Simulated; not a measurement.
# Charge state +1 of B_C in SiC (P6_3mc), part 2 of 2

Aim: the structure, spin and electronic states of B_C in SiC (P6_3mc) with charge +1. The model is a cell of 108 host atoms with 1 C taken out and 1 B put in.

Plane-wave PAW DFT, r2SCAN; relaxation and single points of a defect supercell at fixed charge in a uniform background.

So far: The structure; Geometry, r2SCAN.

### 3. Single point

Level of this step: plane-wave PAW DFT, r2SCAN; single point of a charged defect supercell on the structure relaxed with r2SCAN; PAW set soft_1.

Defect states can disperse in a cell of this size, so the energy is taken again at a 2×2×2 shifted mesh, on the relaxed structure. This run also reports how far each state near the gap is spread.

The sampling is now a 2×2×2 shifted mesh.

File qp1.point/input.yaml:

```yaml
crystal:
  checkpoint: "../qp1.relax.run"
  host: checkpoint
total_charge: 1
basis:
  ecutwfc: 500
  xc_grid: 2
hamiltonian:
  xc: r2scan
  pseudopotentials: { kind: paw, paw: { folder: soft_1 } }
kpoints:
  mp_grid: { grid: [2, 2, 2], shift: [0.5, 0.5, 0.5] }
scf:
  occupations: { method: fermi_dirac, width: 0.01 }
  max_iter: 80
output:
  forces: true
  eigenvalues: true
  charged_corrections:
    epsilon: [7.09, 7.09, 7.35]
    static_epsilon: [10.43, 10.43, 10.95]
    defect_position: [0.555556, 0.444444, 0.541528]
  eigenstates: { localisation: true }
  populations: true
  band_densities: [{ bands: [v1, v1] }, { bands: [c1, c1] }]
  write_density: true
  write_potential: true
  volumetric_format: npy
checkpoint:
  read: "../qp1.relax.run"
  write: "../qp1.point.run"
  compress: false
  write_wavefunctions: false
  write_every: 100000
```

The run is started by

```sh
dft run input.yaml --threads 4 --pin off --max-ram 15073MiB --backend cpu --events-out ev --progress --plain --runs-dir out
```

Numbers of over 12 decimals in the logs are rounded to 6 here.

The log of the run:

```text
[...]
crystal.checkpoint: the structure is that of <dir>, a `relax` run, at its step 17: its result, under r2scan at a charge of 1 e; 108 atoms read, 0 with a starting moment; crystal.structure_sha256 for this input is
[...]
Crystal: 108 atoms, lattice volume = 1116.095 Å³
Basis set: ecut = 500 eV, 28399 PW (Γ), exchange–correlation on 144×144×240 points (8 copies of the dense FFT grid, shifted against one another)
Bands: 323, of which v1, the nominal top of the filled ones, is band 215 counted from 1 (214 counted from 0)
Symmetry: 1 space group operations
[...]
k-points: 4 of 8 (time reversal used)
[...]
Stability of the state it starts from, as read at its close in the unpolarized treatment: not read negative (Ritz values of 1 − χ₀K, real part plus size of imaginary part, from 0.99 to 1.4, by its mixing steps under no symmetry)
[...]
SCF iter   9: F=-48043.513807 eV  HF=-48043.513807 eV  |F-HF|=8.73e-9  |Δ(HF+E_count)|=   2.49e-8  Δρ=1.11e-6  dr2=1.93e-8  dr2_τ=1.26e-9  ethr=2.33e-11  ⟨swp⟩=13.5  Hψ=8445  notcnv=0
SCF 1 converged in 9 iterations: F = -48043.513807 eV  dr2 = 1.93e-8
[...]
SCF converged after 9 iterations
Free energy (F): -48043.513807 eV
[...]
Internal energy: -48043.506078 eV  (E = F + TS)
E sigma→0 (E₀):  -48043.509942 eV
Entropy (-TS):   -0.007729 eV (-0.072 meV/atom)
Fermi energy:    9.462800 eV
[...]
--- Forces (eV/Å), atoms counted from 1 ---
  atom   1  Si     0.04325703    -0.01034003     0.01139122
  atom   2  Si     0.05806344    -0.04399570    -0.00487005
  [... 44 atoms left out ...]
  atom  47  C      0.13688288    -0.16311760    -0.05791142
  [... 3 atoms left out ...]
  atom  51  Si    -0.27056643     0.15560716    -0.10526075
  [... 1 atom left out ...]
  atom  53  Si    -0.36986000     0.30856511    -0.02882250
  [... 3 atoms left out ...]
  atom  57  C      0.01585921    -0.00985934     0.13561327
  [... 1 atom left out ...]
  atom  59  B      0.62701492    -0.34757136     0.02570861
  [... 29 atoms left out ...]
  atom  89  Si    -0.38443178     0.25309110     0.14673768
  [... 2 atoms left out ...]
  atom  92  C      0.09758392    -0.08092403    -0.19304204
  [... 2 atoms left out ...]
  atom  95  C      0.20311757    -0.06922119    -0.04521460
  [... 5 atoms left out ...]
  atom 101  Si    -0.43695851     0.14907140    -0.03662823
  [... 5 atoms left out ...]
  atom 107  C      0.14623426    -0.13248072     0.05678471
  [... 1 atom left out ...]
  max |Σ_I F_I| component: 6.60e-2 eV/Å
[...]
F Makov-Payne    = n/a  (the rows are of the electrons' constant alone; dft place-levels tells what screens the charge)
[...]
--- Band table (eV) ---
[...]
[... further k-points left out ...]
--- Löwdin populations: 108 sites ---
  site symbol       q [e]
     0     Si      2.9247
     1     Si      2.9229
  [... 44 atoms left out ...]
    46      C      4.9379
  [... 3 atoms left out ...]
    50     Si      3.0309
  [... 1 atom left out ...]
    52     Si      3.0305
  [... 3 atoms left out ...]
    56      C      4.9147
  [... 1 atom left out ...]
    58      B      3.8740
  [... 29 atoms left out ...]
    88     Si      2.9943
  [... 2 atoms left out ...]
    91      C      4.9390
  [... 2 atoms left out ...]
    94      C      4.9345
  [... 5 atoms left out ...]
   100     Si      3.0324
  [... 5 atoms left out ...]
   106      C      4.9519
  [... 1 atom left out ...]
  spilling = 0.010055 (of n_electrons = 430.000000)
--- Band densities, each state counted as filled ---
  window                                       electrons  max residual (eV)  cut levels
  bands: [v1, v1]                               2.000000             6.4e-9           0
  bands: [c1, c1]                               2.000000             9.4e-7           0
```

The job ended after 3.6 min (4 threads of Intel Xeon Platinum 8259CL at 2.50GHz (Skylake/Cascade Lake), shared host; peak memory 8.2 GiB; 14 min of CPU time).

In the SCF lines HF is the Harris–Foulkes energy and dr2 the Hartree energy of the density residual, in eV; the loop may stop once dr2 is under the threshold and the program's other checks hold. Hψ counts applications of the Hamiltonian.

Under r2SCAN at a 2×2×2 shifted mesh the largest force component on this structure is 0.63 eV/Å, so it isn't at rest in these settings.

States next to the filling edge at the first k-point, on the run's own zero (eigenstates.tsv). The participation number counts the atoms that a state is spread over, of 108; bands count from 0.

```
spin  band  energy (eV)  occupation  participation  largest share on  share
both   209        8.694        2.00           64.5               C68   0.04
both   210        8.751        2.00           56.3               B59   0.07
both   211        8.879        2.00           64.4               C43   0.04
both   212        8.943        2.00           71.7               B59   0.04
both   213        9.027        2.00           66.0               B59   0.05
both   214        9.210        2.00           32.0               B59   0.13
both   215        9.527        0.00           15.0               B59   0.20
both   216       12.256        0.00          101.4              Si39   0.02
both   217       12.262        0.00           98.4              Si64   0.02
both   218       12.536        0.00           97.1              Si87   0.02
both   219       12.554        0.00           96.3              Si75   0.02
```

Löwdin populations of the atoms near the centre, and their excess over far atoms of the same element, which can also hold differences between inequivalent host sites (the log counts sites from 0):

| atom | distance from the centre (Å) | electrons | excess |
| --- | --- | --- | --- |
| B59 | 0.11 | 3.874 | - |
| Si101 | 1.96 | 3.032 | 0.097 |
| Si89 | 1.96 | 2.994 | 0.059 |
| Si53 | 1.96 | 3.030 | 0.095 |
| Si51 | 1.97 | 3.031 | 0.096 |
| C92 | 3.06 | 4.939 | -0.031 |
| C95 | 3.07 | 4.935 | -0.036 |
| C47 | 3.07 | 4.938 | -0.032 |

Electrostatic potential energy in the ac plane at fractional y = 0.444, through the centre, with atoms of Si and C and B within 0.45 Å of it. With pseudopotentials it is smooth inside the atoms' cores, unlike the true potential.

Values in eV, 13 rows by 16 columns, each cell a mean:
```
  7   7  10  12  11   8   6   9  12  12  10   7   8  11  12  11
  6   5  10  12  12   8   4   9  12  12  10   5   7  11  13  11
  5   4   9  11  11   7   4   8  11  11   9   5   6  10  11  10
  9  10   4  -6  -3   8  10   7  -6  -8   3   9   9  -1  -7   0
  8   9  -8 -13 -16   4  11   3 -14 -12  -5  10   7 -15 -12 -12
 10  10   1 -17  -7  10  11   5 -14 -11   8  11  10  -6 -17   0
  3   2   5  -5   1   6   4   6  -2   0   7   3   5   2  -5   4
 10  10   9   5   8  10  10  10   6   6  10  10  10   8   5   9
  8   8 -12 -15 -19   4   9  -3 -18 -18  -4   9   5 -19 -14 -14
 11  11   3 -13  -4  10  11   8  -9 -10   7  11  10  -3 -13   2
  4   3   0 -18  -9   5   2   4 -14 -15   4   3   5  -7 -18  -1
  8   8  11  12  12   9   7  10  12  12  11   8   9  12  12  12
  5   4  10  12  11   7   3   8  12  12   9   3   6  11  12  10
```
Columns run along a (9.2 Å; values clipped at the 3rd and 97th percentile), rows up along c (15.1 Å). Atoms in or near the plane, at fractional coordinates: Si at (0.22, 0.33), Si at (0.22, 0.67), C at (0.22, 0.21), C at (0.22, 0.54), Si at (0.55, 0.33), Si at (0.56, 0.67), C at (0.55, 0.21), B at (0.55, 0.54), Si at (0.89, 0.33), Si at (0.89, 0.67), C at (0.89, 0.21), C at (0.89, 0.54).

Valence density in the ac plane at fractional y = 0.444, through the centre, with atoms of Si and C and B within 0.45 Å of it. It is the smooth field of the valence electrons, not physical close to the nuclei.

Values in e/Å³, 13 rows by 16 columns, each cell a mean:
```
0.3 0.3 0.1 0.1 0.1 0.2 0.3 0.2 0.1 0.1 0.2 0.3 0.2 0.1 0.1 0.1
0.5 0.6 0.2 0.1 0.1 0.4 0.7 0.4 0.1 0.1 0.3 0.6 0.5 0.2 0.1 0.2
0.3 0.3 0.2 0.1 0.1 0.3 0.4 0.2 0.1 0.1 0.2 0.3 0.3 0.1 0.1 0.1
0.4 0.4 0.3 0.2 0.3 0.4 0.4 0.4 0.3 0.2 0.4 0.4 0.4 0.3 0.2 0.3
0.3 0.3 0.4 0.3 0.3 0.3 0.3 0.3 0.4 0.3 0.3 0.3 0.3 0.3 0.3 0.3
0.2 0.2 0.7 1.4 1.0 0.3 0.2 0.4 0.7 0.7 0.4 0.2 0.3 1.0 1.4 0.8
0.3 0.3 0.6 0.9 0.7 0.4 0.3 0.4 0.5 0.4 0.3 0.3 0.4 0.7 0.8 0.6
0.3 0.3 0.2 0.2 0.2 0.3 0.3 0.2 0.2 0.2 0.2 0.3 0.3 0.2 0.2 0.2
0.4 0.4 0.4 0.2 0.3 0.4 0.4 0.4 0.2 0.2 0.4 0.4 0.4 0.3 0.2 0.4
0.2 0.2 0.5 1.0 0.7 0.2 0.1 0.3 0.9 0.9 0.4 0.1 0.2 0.7 1.0 0.5
0.3 0.3 0.8 1.3 1.1 0.5 0.3 0.6 1.2 1.2 0.7 0.3 0.4 1.1 1.3 0.9
0.2 0.3 0.2 0.1 0.1 0.2 0.3 0.2 0.1 0.1 0.2 0.3 0.2 0.1 0.1 0.2
0.6 0.7 0.3 0.1 0.1 0.5 0.7 0.4 0.1 0.1 0.3 0.7 0.5 0.2 0.1 0.2
```
Columns run along a (9.2 Å), rows up along c (15.1 Å). Atoms in or near the plane, at fractional coordinates: Si at (0.22, 0.33), Si at (0.22, 0.67), C at (0.22, 0.21), C at (0.22, 0.54), Si at (0.55, 0.33), Si at (0.56, 0.67), C at (0.55, 0.21), B at (0.55, 0.54), Si at (0.89, 0.33), Si at (0.89, 0.67), C at (0.89, 0.21), C at (0.89, 0.54).

From the caveats of place-levels on the r2SCAN run of this state at a 2×2×2 shifted mesh, each cut to its opening words:

- charge +1: it parts from the run at its places by a charge that spreads by about 1.5 Å along one vector (1.4 Å or more is wide), by the spins about the atoms, where the [...]
- charge +1: the host's ions (past the first shell or, of a walk that freed a part, those that it held) aren't shown at rest: they stand up to 0.054 Å off their sites, 1.15 [...]
- charge +1: its sublattices stand up to 0.0189 Å off the host's, which by the two runs' forces adds about +0.03 eV to its energy against the host's, and moves the band [...]

### 4. What came out

```json
{
  "charge": "+1",
  "total moment": "none, the run has no spin polarisation",
  "energy over the lowest state of this charge, uncorrected": "0.10 eV",
  "energy gained in the first finished relaxation of this state as set up": "3.75 eV, from the randomly displaced start",
  "largest displacement from the ideal sites": "0.11 Å",
  "neighbours of B59": "Si 1.92, Si 1.93, Si 1.95, Si 2.07, C 2.99, C 3.01, C 3.02 Å",
  "move of B59 off its site": "0.11 Å",
  "states at the filling edge": "filled in part"
}
```

**Reading.** At charge +1 the cell relaxes by 3.75 eV from its start (a figure that depends in part on that start) in its first finished relaxation; after the last one (r2SCAN) atoms stand up to 0.11 Å from the ideal sites. place-levels (r2SCAN) holds charge +1 at 2 μB (lowest) and 0 μB (0.08 eV over the lowest), and puts (+1/0) at -0.09 eV (with band filling) above the valence top, with a gap of 2.37 eV. Another run of this charge, with another spin or start, lies 0.10 eV lower under r2SCAN at a 2×2×2 shifted mesh, a margin that sampling or further relaxation can turn. The energy fell by 3.754 eV from the randomly displaced start; against the sites as typed, B59 ends farthest off, by 0.11 Å, once the mean shift is taken out. Under r2SCAN at a 2×2×2 shifted mesh, some levels at the filling edge are filled in part, under a smearing of 0.01 eV. Limits: r2SCAN makes the gap too small and tends to spread out bound carriers; force components of up to 0.63 eV/Å remain in a run at the final settings.

[Logs are printed without paths, hosts, clocks, repeated set-up lines and the standing remarks that a program may print on its own settings, such as how far it seeks lower states.]

[Hosts, paths, dates, database ids (printed as entryN), source tags and the programs' standing remarks are cut or masked in the printed files.]

[A defect's name tells the site on which it was built; relaxed atoms can leave that site.]

[For some hosts the program warned that the k-mesh of the response run may be too coarse for force constants and the static dielectric constant; such warnings are not shown here.]
